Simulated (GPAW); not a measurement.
## Quasiparticle gap of TePb (Fm-3m) in GPAW

Aim: the G0W0 gap of TePb (Fm-3m) on PBE, step by step.

Program: GPAW 26.7.0. Level of theory: PBE and many-body steps on it, plane waves. Results are calculated unless marked as measured.

**Experimental background.**

- Gap 0.19 eV: electronic band gap at 4 K; 4 K; bulk crystal (quoted in “Lattice Properties of PbX (X = S, Se, Te): Experimental Studies and ab initio Calculations Including Spin-Orbit Effects”, 2008, arxiv:0808.3152).

- Gap 0.37 eV: thermally activated gap from Seebeck maximum; Seebeck coefficient maximum; bulk crystal (Bridgman-grown p-type crystal, maximum near 450-500 K) (“Site-Specific Contributions to the Band Inversion in a Topological Crystalline Insulator”, 2015, arxiv:1506.06328).

- Gap 0.32 eV: direct gap at L; earlier experiment (Expt. column of Table 1); 300 K; bulk crystal (literature value) (quoted in “Electronic band structure of epitaxial PbTe (111) thin films observed by angle-resolved photoemission spectroscopy”, 2017, arxiv:1704.07516).

## (1) The starting structure

The structure is cubic, space group Fm-3m (No. 225). Conventional cell: a = 6.462 Å, b = 6.462 Å, c = 6.462 Å, α = 90.00°, β = 90.00°, γ = 90.00°. Nearest to Te lie 6 Pb at 3.23 Å. Nearest to Pb lie 6 Te at 3.23 Å. Farther neighbours and most contacts between anions are not listed.

As a file:

```cif
data_structure
_symmetry_space_group_name_H-M 'P 1'
_symmetry_Int_Tables_number 1
_cell_length_a 4.5693
_cell_length_b 4.5693
_cell_length_c 4.5693
_cell_angle_alpha 60.000
_cell_angle_beta 60.000
_cell_angle_gamma 60.000
_cell_volume 67.46
loop_
_atom_site_label
_atom_site_type_symbol
_atom_site_fract_x
_atom_site_fract_y
_atom_site_fract_z
_atom_site_occupancy
Te1 Te 0.50000 0.50000 0.50000 1
Pb2 Pb 0.00000 0.00000 0.00000 1
```

The cell and positions come from the Crystallography Open Database and are kept as given unless a step says otherwise. Spin-orbit coupling is left out unless a step names it.

## (2) Ground state

This step: GPAW 26.7.0; DFT, PBE, plane waves, PAW.

The ground-state density comes first.

run.py

```python
import json
import numpy as np
from gpaw.mpi import world
from ase import Atoms
from gpaw import GPAW, PW, FermiDirac

atoms = Atoms(['Te', 'Pb'],
    cell=[[0.0000000000, 3.2310000000, 3.2310000000],
      [3.2310000000, 0.0000000000, 3.2310000000],
      [3.2310000000, 3.2310000000, 0.0000000000]],
    scaled_positions=[[0.5000000000, 0.5000000000, 0.5000000000],
      [0.0000000000, 0.0000000000, 0.0000000000]],
    pbc=(True, True, True))
calc = GPAW(mode=PW(450),
    xc='PBE',
    kpts={'size': (6, 6, 6), 'gamma': True},
    occupations=FermiDirac(0.001),
    nbands=-7,
    convergence={'density': 1e-6, 'bands': -3},
    maxiter=100,
    txt='gs.txt')
atoms.calc = calc
res = {'energy': atoms.get_potential_energy()}
kpts = calc.get_ibz_k_points()
res['kpts'] = kpts
res['eigenvalues'] = [calc.get_eigenvalues(kpt=k) for k in range(len(kpts))]
res['n_electrons'] = calc.get_number_of_electrons()
calc.write('gs.gpw')

if world.rank == 0:
    with open('result.json', 'w') as f:
        json.dump(res, f, default=lambda x: x.tolist())
```

Launch:

```bash
$ mpirun -n 4 gpaw python run.py
```

Numbers of over 12 decimals in the logs are rounded to 6 here.

Output:

```text
__  _  _
 | _ |_)|_||  |
 |__||  | ||/\| - 26.7.0

Input parameters:
  mode=PW(ecut=450.000000),
  convergence={'density': 1e-06, 'bands': -3},
  kpts=MonkhorstPack(size=(6, 6, 6), gamma=True),
  maxiter=100,
  nbands=-7,
  occupations=Occupations(name='fermi-dirac', width=0.001, fixmagmom=False),
  xc=XC(name='PBE')
  [... matrices ...]
Diagonalizing LCAO Hamiltonian
Converting LCAO to pw mode

                 Te

       Pb

Atoms  # Å, Bohr magnetons
|   | symbol |        x |        y |        z |    initial magnetic moments |
| 0 |     Te | 3.231000 | 3.231000 | 3.231000 | ( 0.0000,  0.0000,  0.0000) |
| 1 |     Pb | 0.000000 | 0.000000 | 0.000000 | ( 0.0000,  0.0000,  0.0000) |

Unit cell  # Å
| periodic |        x |        y |        z |  lengths |    angles |
|      yes | 0.000000 | 3.231000 | 3.231000 | 4.569324 | 60.000000 |
|      yes | 3.231000 | 0.000000 | 3.231000 | 4.569324 | 60.000000 |
|      yes | 3.231000 | 3.231000 | 0.000000 | 4.569324 | 60.000000 |

Number of symmetries: 48
Symmetry operations  # r_c * U_cc + t_c -> r_c
|    | kind |            matrix            |
|  0 |  σ   |  1, 0, 0,  1, 0,-1,  1,-1, 0 |
|  1 |  C2  |  1, 0, 0,  1,-1, 0,  1, 0,-1 |
|  2 |  E   |  1, 0, 0,  0, 1, 0,  0, 0, 1 |
|  3 |  σ   |  1, 0, 0,  0, 0, 1,  0, 1, 0 |
|  4 |  C4  |  1, 0,-1,  1, 0, 0,  1,-1, 0 |
|  5 |  S6  |  1, 0,-1,  1,-1, 0,  1, 0, 0 |
|  6 |  σ   |  1, 0,-1,  0, 1,-1,  0, 0,-1 |
|  7 |  C3  |  1, 0,-1,  0, 0,-1,  0, 1,-1 |
|  8 |  S6  |  1,-1, 0,  1, 0, 0,  1, 0,-1 |
|  9 |  C4  |  1,-1, 0,  1, 0,-1,  1, 0, 0 |
| 10 |  C3  |  1,-1, 0,  0,-1, 1,  0,-1, 0 |
| 11 |  σ   |  1,-1, 0,  0,-1, 0,  0,-1, 1 |
| 12 |  σ   |  0, 1, 0,  1, 0, 0,  0, 0, 1 |
| 13 |  C4  |  0, 1, 0,  0, 1,-1, -1, 1, 0 |
| 14 |  C3  |  0, 1, 0,  0, 0, 1,  1, 0, 0 |
| 15 |  S6  |  0, 1, 0, -1, 1, 0,  0, 1,-1 |
| 16 |  C2  |  0, 1,-1,  1, 0,-1,  0, 0,-1 |
| 17 |  σ   |  0, 1,-1,  0, 1, 0, -1, 1, 0 |
| 18 |  S4  |  0, 1,-1,  0, 0,-1,  1, 0,-1 |
| 19 |  C4  |  0, 1,-1, -1, 1, 0,  0, 1, 0 |
| 20 |  C3  |  0, 0, 1,  1, 0, 0,  0, 1, 0 |
| 21 |  σ   |  0, 0, 1,  0, 1, 0,  1, 0, 0 |
| 22 |  S6  |  0, 0, 1,  0,-1, 1, -1, 0, 1 |
| 23 |  C4  |  0, 0, 1, -1, 0, 1,  0,-1, 1 |
| 24 |  S4  |  0, 0,-1,  1, 0,-1,  0, 1,-1 |
| 25 |  C3  |  0, 0,-1,  0, 1,-1,  1, 0,-1 |
| 26 |  C2  |  0, 0,-1,  0,-1, 0, -1, 0, 0 |
| 27 |  S6  |  0, 0,-1, -1, 0, 0,  0,-1, 0 |
| 28 |  S4  |  0,-1, 1,  1,-1, 0,  0,-1, 0 |
| 29 |  C4  |  0,-1, 1,  0, 0, 1, -1, 0, 1 |
| 30 |  C2  |  0,-1, 1,  0,-1, 0,  1,-1, 0 |
| 31 |  σ   |  0,-1, 1, -1, 0, 1,  0, 0, 1 |
| 32 |  C3  |  0,-1, 0,  1,-1, 0,  0,-1, 1 |
| 33 |  S6  |  0,-1, 0,  0, 0,-1, -1, 0, 0 |
| 34 |  S4  |  0,-1, 0,  0,-1, 1,  1,-1, 0 |
| 35 |  C2  |  0,-1, 0, -1, 0, 0,  0, 0,-1 |
| 36 |  C2  | -1, 1, 0,  0, 1, 0,  0, 1,-1 |
| 37 |  S6  | -1, 1, 0,  0, 1,-1,  0, 1, 0 |
| 38 |  S4  | -1, 1, 0, -1, 0, 1, -1, 0, 0 |
| 39 |  C3  | -1, 1, 0, -1, 0, 0, -1, 0, 1 |
| 40 |  S6  | -1, 0, 1,  0, 0, 1,  0,-1, 1 |
| 41 |  C2  | -1, 0, 1,  0,-1, 1,  0, 0, 1 |
| 42 |  C3  | -1, 0, 1, -1, 1, 0, -1, 0, 0 |
| 43 |  S4  | -1, 0, 1, -1, 0, 0, -1, 1, 0 |
| 44 |  C2  | -1, 0, 0,  0, 0,-1,  0,-1, 0 |
| 45 |  i   | -1, 0, 0,  0,-1, 0,  0, 0,-1 |
| 46 |  σ   | -1, 0, 0, -1, 1, 0, -1, 0, 1 |
| 47 |  C2  | -1, 0, 0, -1, 0, 1, -1, 1, 0 |

BZ-sampling:
  Number of BZ points: 216
  Number of IBZ points: 16

  Monkhorst-Pack size: [6, 6, 6]
  Monkhorst-Pack shift: [0.083333, 0.083333, 0.083333]

K-points  # in reciprocal-cell coordinates
|     |                                coordinates |     weight |
|   0 | (  0.00000000,   0.00000000,   0.00000000) | 0.00462963 |
|   1 | (  0.16666667,   0.16666667,   0.00000000) | 0.02777778 |
|   2 | (  0.16666667,   0.16666667,   0.16666667) | 0.03703704 |
|   3 | (  0.33333333,   0.16666667,   0.16666667) | 0.05555556 |
|   4 | (  0.33333333,   0.33333333,  -0.33333333) | 0.05555556 |
|   5 | (  0.33333333,   0.33333333,   0.00000000) | 0.02777778 |
|   6 | (  0.33333333,   0.33333333,   0.16666667) | 0.11111111 |
|   7 | (  0.33333333,   0.33333333,   0.33333333) | 0.03703704 |
|   8 | (  0.50000000,   0.33333333,  -0.33333333) | 0.11111111 |
|   9 | (  0.50000000,   0.33333333,  -0.16666667) | 0.05555556 |
| ... |                                            |            |
|  15 | (  0.50000000,   0.50000000,   0.50000000) | 0.01851852 |

Plane wave coefficients: 1484
Cutoff: 450.000000 eV

Spin-components: 1 (collinear spins)
Bands:           17
Projectors:      11
Spin-degeneracy: 2
Datatype:        complex128

  Storage: CPU
  Wave functions: 6_349_568 bytes (1_587_392 per core)
  Projectors: 8_217_088 bytes (2_054_272 per core)
  [... matrices ...]
Parallelization:
  kpt:    4
  domain: 1
  band:   1

Density:
  Valence electrons: 20.0
  Components: 1
  Grid points: [24 24 24]
  Charge: 0.0  # |e|

Potential:
  Grid points: [24 24 24]

species:
  Te:
    name:    Tellurium
    Z:       52.0
    valence: 6
    core:    46
    charge:  0.0  # [|e|]
    compensation charges:
      type: gauss
      rc: 0.36  # [Å]
      lmax: 2
    cutoffs:
      filter: 2.09  # [Å]
      core: 3.17  # [Å]
    projectors
    | kind |    occ | energy [eV] | rcut [Å] |
    |   5s |  2.000 |     -15.089 |    1.180 |
    |   5p |  4.000 |      -5.955 |    1.196 |
    |    s |        |      12.123 |    1.180 |
    |    p |        |      21.256 |    1.196 |
    |    d |        |       0.000 |    1.238 |

    Using partial waves for Te as LCAO basis

  Pb:
    name:    Lead
    Z:       82.0
    valence: 14
    core:    68
    charge:  0.0  # [|e|]
    compensation charges:
      type: gauss
      rc: 0.38  # [Å]
      lmax: 2
    cutoffs:
      filter: 2.36  # [Å]
      core: 2.43  # [Å]
    projectors
    | kind |    occ | energy [eV] | rcut [Å] |
    |   6s |  2.000 |     -11.969 |    1.259 |
    |   6p |  2.000 |      -3.506 |    1.275 |
    |   5d | 10.000 |     -21.211 |    1.217 |
    |    s |        |      15.243 |    1.259 |
    |    p |        |      23.705 |    1.275 |
    |    d |        |       6.001 |    1.217 |

    Using partial waves for Pb as LCAO basis

Reference energy: -752065.146798  # eV

eigensolver:
  PPCG
  Converge bands: -3
  niter=2

density mixing:
  MSR1-Mixer
  Pratt-step length: 0.05
  Maximum mixing coefficient: 0.75
  Old densities: 10
  SVD Regularization: 0.005
  Good broyden scale: 1.0
  Trust region scale: 1.0
  Backstep threshold: 4.0
  History deletion threshold: 6.0
  Fourier metric: weight=20.0, sigma=0.015

occupation numbers:
  Fermi-Dirac:
    width: 0.0010  # eV

poisson solver:
  ecut: 3600.000000  # eV

xc functional:
  name: PBE with 2 nearest neighbor stencil

Initialization done in: 1.237 s

convergence criteria:
- Maximum integral of absolute [dens]ity change: 1e-06 electrons / valence electron
- Maximum [total energy] change in last 3 cyles: 0.0005 eV / valence electron
- Maximum integral of absolute [eigenst]ate change: 4e-08 eV^2 / valence electron
maximum number of iterations: 100

SCF iterations
|iter     |     time |      energy | eigst |  dens |
|iter:   1|  |   -7.880031 | +1.81 |       |
|iter:   2|  |   -7.859226 | +0.24 | -1.35 |
|iter:   3|  |   -7.771543 | -1.37 | -1.40 |
|iter:   4|  |   -7.773502 | -3.35 | -1.99 |
|iter:   5|  |   -7.774020c| -4.03 | -2.40 |
|iter:   6|  |   -7.774031c| -5.67 | -3.30 |
|iter:   7|  |   -7.774032c| -6.73 | -3.88 |
|iter:   8|  |   -7.774032c| -7.64c| -4.58 |
|iter:   9|  |   -7.774032c| -7.85c| -5.46 |
|iter:  10|  |   -7.774032c| -8.79c| -6.03c|

Converged in 10 steps
SCF loop duration: 2.579 s (0.258 s/step)
Energy contributions relative to reference atoms: (reference = -752065.146798)
  [... matrices ...]
Energy contributions:
  Kinetic:          20.257693
  Coulomb:         -20.535368
  Zero:              0.169869
  External:          0.000000
  Xc:               -7.666225
  Entropy:          -0.000000
  Spinorbit:         0.000000
  ----------------------------
  Free energy:      -7.774032
  Extrapolated:     -7.774032

dipole moment: (-27.311430, -27.311430, -27.311430)  # |e|*Ang

Fermi level: 6.220
Eigenvalues  # (at kpt = [0.000, 0.000, 0.000])
| band index |      eig [eV] | occ [0-2] |
|          0 |       -11.049 |     2.000 |
|        ... |               |           |
|          2 |       -11.036 |     2.000 |
|          3 |       -11.036 |     2.000 |
|          4 |       -11.036 |     2.000 |
|          5 |        -6.328 |     2.000 |
|          6 |         0.141 |     2.000 |
|          7 |         4.304 |     2.000 |
|          8 |         4.304 |     2.000 |
|          9 |         4.304 |     2.000 |
|         10 |         9.720 |     0.000 |
|         11 |         9.720 |     0.000 |
|         12 |         9.720 |     0.000 |
|         13 |        11.489 |     0.000 |
|         14 |        11.489 |     0.000 |
|         15 |        11.489 |     0.000 |
|         16 |        13.078 |     0.000 |

Gap: 0.693 eV
Transition (v -> c):
  (s=0, k=15, n=9, [0.50, 0.50, 0.50]) -> (s=0, k=15, n=10, [0.50, 0.50, 0.50])
No difference between direct/indirect transitions
# Writing to gs.gpw (mode='')
  [... matrices ...]
```

Run time: 5.8 s. Hardware: 4 MPI ranks of Arm Neoverse V1, shared host; peak memory 0.63 GiB.

This step gave:

```
total energy               : -7.774 eV
gap                        : 0.6927 eV
k of the valence top       : 0.5, 0.5, 0.5
k of the conduction bottom : 0.5, 0.5, 0.5
least direct gap           : 0.6927 eV
```

The gap is direct, at (0.500, 0.500, 0.500).

## (3) Bands along the symmetry lines

Levels along a band path, at the cheap level, show where the edges lie and whether the meshes to come will hold them.

run.py

```python
import json
import numpy as np
from gpaw.mpi import world
from gpaw import GPAW

path = [[0.000000, 0.000000, 0.000000],
    [0.062500, 0.000000, 0.062500],
    [0.125000, 0.000000, 0.125000],
    [0.187500, 0.000000, 0.187500],
    [0.250000, 0.000000, 0.250000],
    [0.312500, 0.000000, 0.312500],
    [0.375000, 0.000000, 0.375000],
    [0.437500, 0.000000, 0.437500],
    [0.500000, 0.000000, 0.500000],
    [0.515625, 0.031250, 0.515625],
    [0.531250, 0.062500, 0.531250],
    [0.546875, 0.093750, 0.546875],
    [0.562500, 0.125000, 0.562500],
    [0.578125, 0.156250, 0.578125],
    [0.593750, 0.187500, 0.593750],
    [0.609375, 0.218750, 0.609375],
    [0.625000, 0.250000, 0.625000],
    [0.375000, 0.375000, 0.750000],
    [0.328125, 0.328125, 0.656250],
    [0.281250, 0.281250, 0.562500],
    [0.234375, 0.234375, 0.468750],
    [0.187500, 0.187500, 0.375000],
    [0.140625, 0.140625, 0.281250],
    [0.093750, 0.093750, 0.187500],
    [0.046875, 0.046875, 0.093750],
    [0.000000, 0.000000, 0.000000],
    [0.062500, 0.062500, 0.062500],
    [0.125000, 0.125000, 0.125000],
    [0.187500, 0.187500, 0.187500],
    [0.250000, 0.250000, 0.250000],
    [0.312500, 0.312500, 0.312500],
    [0.375000, 0.375000, 0.375000],
    [0.437500, 0.437500, 0.437500],
    [0.500000, 0.500000, 0.500000],
    [0.500000, 0.468750, 0.531250],
    [0.500000, 0.437500, 0.562500],
    [0.500000, 0.406250, 0.593750],
    [0.500000, 0.375000, 0.625000],
    [0.500000, 0.343750, 0.656250],
    [0.500000, 0.312500, 0.687500],
    [0.500000, 0.281250, 0.718750],
    [0.500000, 0.250000, 0.750000],
    [0.500000, 0.218750, 0.718750],
    [0.500000, 0.187500, 0.687500],
    [0.500000, 0.156250, 0.656250],
    [0.500000, 0.125000, 0.625000],
    [0.500000, 0.093750, 0.593750],
    [0.500000, 0.062500, 0.562500],
    [0.500000, 0.031250, 0.531250],
    [0.500000, 0.000000, 0.500000]]
calc = GPAW('gs.gpw').fixed_density(kpts=path,
    symmetry='off',
    nbands=20,
    convergence={'bands': 16},
    txt='bands.txt')
res = {}
kpts = calc.get_ibz_k_points()
res['kpts'] = kpts
res['eigenvalues'] = [calc.get_eigenvalues(kpt=k) for k in range(len(kpts))]
res['n_electrons'] = calc.get_number_of_electrons()

if world.rank == 0:
    with open('result.json', 'w') as f:
        json.dump(res, f, default=lambda x: x.tolist())
```

Launch:

```bash
$ mpirun -n 4 gpaw python run.py
```

Output:

```text
Diagonalizing LCAO Hamiltonian
Converting LCAO to pw mode
convergence criteria:
- Maximum integral of absolute [eigenst]ate change: 4e-08 eV^2 / valence electron
maximum number of iterations: 100

SCF iterations
|iter     |     time |      energy | eigst |  dens |
|iter:   1|  |             | +2.27 |       |
|iter:   2|  |             | +0.90 |       |
|iter:   3|  |             | -0.05 |       |
[...]
|iter:  10|  |             | -6.46 |       |
|iter:  11|  |             | -7.31 |       |
|iter:  12|  |             | -8.02c|       |
SCF steps: 12
  __  _  _
 | _ |_)|_||  |
 |__||  | ||/\| - 26.7.0

Input parameters:
  mode=PW(ecut=450.000000),
  convergence={'bands': 16},
  gpts=array([24, 24, 24]),
  kpts=KPoints(kpts=array([[0.      , 0.      , 0.      ],
         [0.0625  , 0.      , 0.0625  ],
         [0.125   , 0.      , 0.125   ],
         [0.1875  , 0.      , 0.1875  ],
[...]
[0.515625, 0.03125 , 0.515625],
[...]
[0.546875, 0.09375 , 0.546875],
[...]
[0.578125, 0.15625 , 0.578125],
[...]
[0.609375, 0.21875 , 0.609375],
[...]
[0.328125, 0.328125, 0.65625 ],
[...]
[0.234375, 0.234375, 0.46875 ],
[...]
[0.140625, 0.140625, 0.28125 ],
[...]
[0.046875, 0.046875, 0.09375 ],
[...]
[0.5     , 0.0625  , 0.5625  ],
         [0.5     , 0.03125 , 0.53125 ],
         [0.5     , 0.      , 0.5     ]])),
  maxiter=100,
  nbands=20,
  occupations=Occupations(name='fermi-dirac', width=0.001, fixmagmom=False),
  parallel={},
  symmetry=Symmetry(point_group=False, time_reversal=False),
  xc=XC(name='PBE')
  [... matrices ...]
timing:  # [seconds]
  Total: 0.030  # ━━━━━━━━━━━━━━━━━━━━━━━━━━━━━━━━━━━━━━━━━━━━━━━━━━━━━━━━━━━
```

Wall time 11 s (4 MPI ranks); peak memory 0.69 GiB.

Numbers from this step:

| Item | Value |
| --- | --- |
| gap | 0.6927 eV |
| k of the valence top | 0.5, 0.5, 0.5 |
| k of the conduction bottom | 0.5, 0.5, 0.5 |
| least direct gap | 0.6927 eV |

The gap is 0.693 eV, as in the run before at this level.

Electronic bands along the path, in eV, zero at the top of the highest filled band:

```
    point  band 7  band 8  band 9  band 10  band 11  band 12  band 13  band 14
        Γ   -5.56   -1.39   -1.39    -1.39     4.02     4.02     4.02     5.79
  halfway   -6.82   -2.20   -2.20    -1.43     2.55     4.04     4.45     4.45
        X   -7.25   -4.54   -2.84    -2.84     3.27     5.42     5.42     6.66
  halfway   -7.48   -4.44   -2.72    -2.63     3.58     4.86     5.00     6.45
        U   -7.93   -4.16   -2.34    -2.11     3.54     3.73     5.10     5.90
jump to K   -7.93   -4.16   -2.34    -2.11     3.54     3.73     5.10     5.90
  halfway   -7.28   -2.51   -0.80    -0.15     1.29     1.59     4.20     6.09
        Γ   -5.56   -1.39   -1.39    -1.39     4.02     4.02     4.02     5.79
  halfway   -6.99   -1.23   -1.23    -0.68     2.09     2.40     2.40     5.94
        L   -8.55   -0.93   -0.93     0.00     0.69     1.22     1.22     8.36
  halfway   -8.29   -2.81   -2.60    -0.49     1.28     3.52     3.98     6.82
        W   -7.94   -3.83   -3.83    -0.39     1.62     5.19     5.19     6.81
  halfway   -7.62   -4.35   -3.18    -1.89     3.62     3.89     5.74     6.24
        X   -7.25   -4.54   -2.84    -2.84     3.27     5.42     5.42     6.66
```

The electronic bands as a text plot (rows in eV, shown from -8.0 to 5.8 only):

```
    5.5 |++        ++++    +     +++++++++++               ++++++
    4.9 |  ++   +++    ++++ ++                          ++++   +
    4.4 |    +++        +     +++                      +    + +
    3.8 |++++ ++++     ++++      ++++++++             +      ++
    3.2 | +       +++++                  ++          +         ++
    2.6 |     ++           +       ++      ++       ++
    2.1 |  ++               ++   ++         +++     +      ++
    1.5 |    +                +++            +++++++  +++++
    0.9 |                                      +++++++
    0.3 |
   -0.2 |    *                *****          **************
   -0.8 |  **               *********      **  *****       **
   -1.4 |**** **           ***     ************   ***
   -2.0 |    ***          **     ****               **       *
   -2.5 |       ***** *****     *                    **       ***
   -3.1 |            *        **                       *     ****
   -3.7 |         *        ***                          *****
   -4.3 |          ********                                ******
   -4.8 |
   -5.4 |*                            ***
   -6.0 | ***                      ***   **
   -6.6 |    ***                 **        *
   -7.1 |       *******         *           *                  **
   -7.7 |              ****   **             **          ******
         Γ           X  U|K            Γ         L        W     X
```

## (4) Empty states on the mesh, 4×4×4 mesh, 291 bands

The sums over transitions need many empty states on a uniform mesh; this step solves for them.

run.py

```python
import json
import numpy as np
from gpaw.mpi import world
from gpaw import GPAW

calc = GPAW('gs.gpw').fixed_density(kpts={'size': (4, 4, 4), 'gamma': True},
    parallel={'domain': 1, 'band': 1},
    txt='nscf.txt')
calc.diagonalize_full_hamiltonian(nbands=291)
calc.write('full.gpw', mode='all')
res = {}
kpts = calc.get_ibz_k_points()
res['kpts'] = kpts
res['eigenvalues'] = [calc.get_eigenvalues(kpt=k) for k in range(len(kpts))]
res['n_electrons'] = calc.get_number_of_electrons()

if world.rank == 0:
    with open('result.json', 'w') as f:
        json.dump(res, f, default=lambda x: x.tolist())
```

Launch:

```bash
$ mpirun -n 4 gpaw python run.py
```

Output:

```text
Diagonalizing LCAO Hamiltonian
Converting LCAO to pw mode
convergence criteria:
- Maximum integral of absolute [eigenst]ate change: 4e-08 eV^2 / valence electron
maximum number of iterations: 100

SCF iterations
|iter     |     time |      energy | eigst |  dens |
|iter:   1|  |             | +1.73 |       |
|iter:   2|  |             | +0.71 |       |
|iter:   3|  |             | -0.95 |       |
[...]
|iter:   7|  |             | -5.74 |       |
|iter:   8|  |             | -6.78 |       |
|iter:   9|  |             | -7.58c|       |
SCF steps: 9
  __  _  _
 | _ |_)|_||  |
 |__||  | ||/\| - 26.7.0

Input parameters:
  mode=PW(ecut=450.000000),
  convergence={'density': 1e-06, 'bands': -3},
  gpts=array([24, 24, 24]),
  kpts=MonkhorstPack(size=(4, 4, 4), gamma=True),
  maxiter=100,
  nbands=17,
  occupations=Occupations(name='fermi-dirac', width=0.001, fixmagmom=False),
  parallel={'domain': 1, 'band': 1},
  xc=XC(name='PBE')
Matrix size: 1475x1475
# Writing to full.gpw (mode='all')
  [... matrices ...]

timing:  # [seconds]
  Total: 7.609  # ━━━━━━━━━━━━━━━━━━━━━━━━━━━━━━━━━━━━━━━━━━━━━━━━━━━━━━━━━━━
```

Run time: 12 s. Hardware: 4 MPI ranks; peak memory 1.3 GiB; 47 s of CPU time.

This step gave:

| Property | Result |
| --- | --- |
| gap | 0.6927 eV |
| k of the valence top | 0.5, 0.5, 0.5 |
| k of the conduction bottom | 0.5, 0.5, 0.5 |
| least direct gap | 0.6927 eV |
| k points computed | 8 |
| lowest point of the top converged band, above the valence top | 136.9110 eV |

On this mesh the gap is 0.693 eV.

(Continued in part 2 of 2.)

[Paths, hosts, dates, memory and timing lines, banners, echoed tables and standing remarks are left out of the program output.]

[Logs are printed without paths, hosts, clocks, repeated set-up lines and the standing remarks that a program may print on its own settings, such as how far it seeks lower states.]

[Runs of the session that timed out or met a known fault of the program may be left out.]

[Hosts, paths, dates, database ids (printed as entryN), source tags and the programs' standing remarks are cut or masked in the printed files.]
